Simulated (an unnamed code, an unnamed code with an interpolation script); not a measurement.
# Settings in Wannier-interpolated G0W0: MoSe2 (P6_3/mmc), part 2 of 2

Wanted: errors and cost of interpolated bands of MoSe2 (P6_3/mmc) under coarser or faulty settings.

unnamed code; maximally localised Wannier functions, LDA, plane waves, PAW; PAW set soft_1. Known limits of the many-body steps: not at the basis limit; no spin-orbit coupling; coarse k mesh.

So far. Step 3 (Wannier model on 6×6×2): Near the gap the model misses directly solved bands by 9.3 meV r.m.s. and by 56 meV at most in the window tested. This tests the starting bands, not the corrections carried with them. Step 5 (G0W0: 6×6×2 mesh, 503 empty bands, screening to 150 eV …): The G0W0 gap on the mesh is 1.152 eV.

The database entry behind the starting cell has ideal inner coordinates that were not refined, so it need not match the best structure at ambient conditions.

**6. G0W0: 3×3×1 mesh, 503 empty bands, screening to 150 eV, PAW set soft_1 files**

Level of this step: G0W0 on LDA, plane waves, PAW; PAW set soft_1 (unnamed code).

Contents of input.yaml:

```yaml
crystal:
  lattice:
    - [3.288, 0.0, 0.0]
    - [-1.644, 2.8474915276, 0.0]
    - [0.0, 0.0, 12.9]
  atoms:
    - { symbol: Mo, position: [0.3333333333, 0.6666666667, 0.25] }
    - { symbol: Mo, position: [0.6666666667, 0.3333333333, 0.75] }
    - { symbol: Se, position: [0.3333333333, 0.6666666667, 0.625] }
    - { symbol: Se, position: [0.6666666667, 0.3333333333, 0.125] }
    - { symbol: Se, position: [0.3333333333, 0.6666666667, 0.875] }
    - { symbol: Se, position: [0.6666666667, 0.3333333333, 0.375] }
kpoints:
  mp_grid: { grid: [3, 3, 1] }
hamiltonian:
  xc: lda
  pseudopotentials: { kind: paw, paw: { folder: soft_1 }, xc_functional: pbe }
scf:
  occupations: { method: fixed }
gw:
  n_empty_bands: 503
  ecut_chi: 150.0
  qp_bands: [v14, c6]
  screening: { model: contour_deformation }
```

On the command line:

```sh
$ dft run input.yaml --threads 3 --pin off --max-ram 92160MiB --backend cuda --events-out ev --progress --plain --runs-dir out --devices 1 --max-vram 13GiB
```

Numbers of over 12 decimals in the logs are rounded to 6 here.

Log:

```text
GPUs: using 1 of 1 available (devices: 1).
[...]
GPU FFT provider: cuFFT
GPU libraries: cuBLAS 13.8.2, cuFFT 12.4.0, cuSOLVER 12.3.4
Crystal: 6 atoms, lattice volume = 120.777 Å³
Basis set: ecut = 420 eV, 2395 PW (Γ)
Bands: 56, of which v1, the nominal top of the filled ones, is band 46 counted from 1 (45 counted from 0)
Symmetry: 24 space group operations
[...]
k-points: 3 of 9
[...]
0    40     10.1136   -20.5871     1.5132   -19.0824  0.7219    10.1221    10.1221  root
[...]
2    49     13.6717   -11.9699    -4.4530   -16.8550  0.7403    14.1101    14.1037  root
     2    50     14.7026   -14.9611    -5.1235   -20.5331  0.6843    15.1656    15.1511  root
     2    51     14.7026   -14.9611    -5.1235   -20.5331  0.6843    15.1656    15.1511  root
     2    52     14.7329   -13.7550    -5.0283   -19.2913  0.7123    15.2569    15.2410  root
[key lines of the parts left out:]
SCF converged after 9 iterations
Free energy (F): -31223.230101 eV
Fermi energy:    11.964816 eV
```

The job ended after 9.3 s (1 × NVIDIA H100 80GB HBM3 (shared by 6 runs) with 3 threads of AMD EPYC 7R13 (Zen 3), shared host; peak memory 1.3 GiB; 12 s of CPU time).

The G0W0 gap on the mesh is 1.362 eV.

**7. G0W0: 6×6×2 mesh, 234 empty bands, screening to 90 eV, PAW set soft_1 files**

Changes to input.yaml since step 6:

```diff
@@ -13,3 +13,3 @@
 kpoints:
-  mp_grid: { grid: [3, 3, 1] }
+  mp_grid: { grid: [6, 6, 2] }
 hamiltonian:
@@ -20,4 +20,4 @@
 gw:
-  n_empty_bands: 503
-  ecut_chi: 150.0
+  n_empty_bands: 234
+  ecut_chi: 90
   qp_bands: [v14, c6]
```

Log:

```text
GPUs: using 1 of 1 available (devices: 1).
[...]
GPU FFT provider: cuFFT
GPU libraries: cuBLAS 13.8.2, cuFFT 12.4.0, cuSOLVER 12.3.4
Crystal: 6 atoms, lattice volume = 120.777 Å³
Basis set: ecut = 420 eV, 2395 PW (Γ)
Bands: 56, of which v1, the nominal top of the filled ones, is band 46 counted from 1 (45 counted from 0)
Symmetry: 24 space group operations
[...]
k-points: 14 of 72
[...]
0    40     10.0685   -20.2801     1.4181   -19.1482  0.7394    10.3532    10.3547  root
[...]
13    49     14.1059   -12.7591    -4.3537   -17.7852  0.7468    14.7904    14.7782  root
    13    50     14.1059   -12.7591    -4.3537   -17.7852  0.7468    14.7904    14.7782  root
    13    51     14.6427   -15.1422    -5.0208   -20.8326  0.6913    15.3393    15.3123  root
    13    52     14.6427   -15.1422    -5.0208   -20.8326  0.6913    15.3393    15.3123  root
[key lines of the parts left out:]
SCF converged after 9 iterations
Free energy (F): -31223.140183 eV
Fermi energy:    11.945114 eV
```

Wall time 37 s (1 × NVIDIA H100 80GB HBM3 (shared by 6 runs) with 3 threads); peak memory 1.4 GiB.

The G0W0 gap on the mesh is 1.106 eV.

**8. G0W0: 6×6×2 mesh, 503 empty bands, screening to 150 eV, plasmon pole, PAW set soft_1 files**

Changes to input.yaml since step 7:

```diff
@@ -20,5 +20,5 @@
 gw:
-  n_empty_bands: 234
-  ecut_chi: 90
+  n_empty_bands: 503
+  ecut_chi: 150.0
   qp_bands: [v14, c6]
-  screening: { model: contour_deformation }
+  screening: { model: godby_needs }
```

Log:

```text
GPUs: using 1 of 1 available (devices: 1).
[...]
GPU FFT provider: cuFFT
GPU libraries: cuBLAS 13.8.2, cuFFT 12.4.0, cuSOLVER 12.3.4
Crystal: 6 atoms, lattice volume = 120.777 Å³
Basis set: ecut = 420 eV, 2395 PW (Γ)
Bands: 56, of which v1, the nominal top of the filled ones, is band 46 counted from 1 (45 counted from 0)
Symmetry: 24 space group operations
[...]
k-points: 14 of 72
[...]
0    40     10.0685   -20.2801     1.1729   -19.1482  0.7861    10.1094    10.1094  root
[...]
13    49     14.1059   -12.7591    -4.4888   -17.7852  0.7949    14.6448    14.6432  root
    13    50     14.1059   -12.7591    -4.4888   -17.7852  0.7949    14.6448    14.6432  root
    13    51     14.6427   -15.1422    -5.0406   -20.8326  0.7780    15.2940    15.2925  root
    13    52     14.6427   -15.1422    -5.0406   -20.8326  0.7780    15.2940    15.2925  root
[key lines of the parts left out:]
SCF converged after 9 iterations
Free energy (F): -31223.140183 eV
Fermi energy:    11.945114 eV
```

It took 2.9 min on 1 × NVIDIA H100 80GB HBM3 (shared by 6 runs) with 3 threads; peak memory 4.5 GiB; 6.2 min of CPU time.

The G0W0 gap on the mesh is 1.168 eV.

**9. Interpolated results**

Times are wall times on 1 × NVIDIA H100 80GB HBM3 (shared by 6 runs) with 3 threads of AMD EPYC 7R13 (Zen 3), shared host, good to a factor of about two.

| GW mesh | empty bands | cutoff (eV) | frequency | gap on mesh (eV) | gap over zone (eV) | direct gap (eV) | valence width (eV) | GW time |
| --- | --- | --- | --- | --- | --- | --- | --- | --- |
| 6×6×2 | 503 | 150 | contour deformation | 1.152 | 1.135 | 1.738 | 6.950 | 49 s |
| 3×3×1 | 503 | 150 | contour deformation | 1.362 | 1.104 | 1.779 | 6.945 | 9.3 s |
| 6×6×2 | 234 | 90 | contour deformation | 1.106 | 1.086 | 1.727 | 7.036 | 37 s |
| 6×6×2 | 503 | 150 | plasmon pole | 1.168 | 1.151 | 1.827 | 7.260 | 2.9 min |

**10. What came out**

| Item | Value |
| --- | --- |
| 6×6×2 mesh, 503 empty bands, screening to 150 eV, PAW set soft_1 files | 1.14 eV |
| 3×3×1 mesh, 503 empty bands, screening to 150 eV, PAW set soft_1 files | 1.10 eV |
| 6×6×2 mesh, 234 empty bands, screening to 90 eV, PAW set soft_1 files | 1.09 eV |
| 6×6×2 mesh, 503 empty bands, screening to 150 eV, plasmon pole, PAW set soft_1 files | 1.15 eV |

The largest change, −0.05 eV in the gap over the zone, comes with 6×6×2 mesh, 234 empty bands, screening to 90 eV, PAW set soft_1 files. The first run is a reference, not a converged one, and where a row moves several settings no single cause can be named. Rows on another GW mesh add that mesh's corrections to the bands of the one model. Coarser Wannier mesh (6×6×2): the miss near the gap goes from under 1 (the model on 12×12×4) to 9 meV and the total spread from 43.6 to 40.8 Å². With 3×3×1 mesh, 503 empty bands, screening to 150 eV, PAW set soft_1 files the gap over the zone moves by −0.03 eV and that on the mesh by +0.21 eV. With 6×6×2 mesh, 234 empty bands, screening to 90 eV, PAW set soft_1 files the gap over the zone moves by −0.05 eV and that on the mesh by −0.05 eV. With 6×6×2 mesh, 503 empty bands, screening to 150 eV, plasmon pole, PAW set soft_1 files the gap over the zone moves by +0.02 eV and that on the mesh by +0.02 eV. Gaps over the zone and on the mesh differ where an edge lies off the mesh, or where a GW run starts from another density: the starting gap over the zone is 0.797 eV, on the GW meshes it is 0.832 eV and 0.924 eV. The 6×6×2 mesh is coarse for this cell (its supercell is 20 Å along the shortest edge). The RPA ε∞ on it, from the LDA start, is 7.32 and 16.57; such meshes misread the long-range screening, most where the gap is narrow. The many-body steps are scalar-relativistic: spin-orbit coupling is not in them.

[Paths, hosts, dates, memory and timing lines, banners, echoed tables and standing remarks are left out of the program output.]

[Logs are printed without paths, hosts, clocks, repeated set-up lines and the standing remarks that a program may print on its own settings, such as how far it seeks lower states.]

[Runs of the session that timed out or met a known fault of the program may be left out.]

[Hosts, paths, dates, database ids (printed as entryN), source tags and the programs' standing remarks are cut or masked in the printed files.]
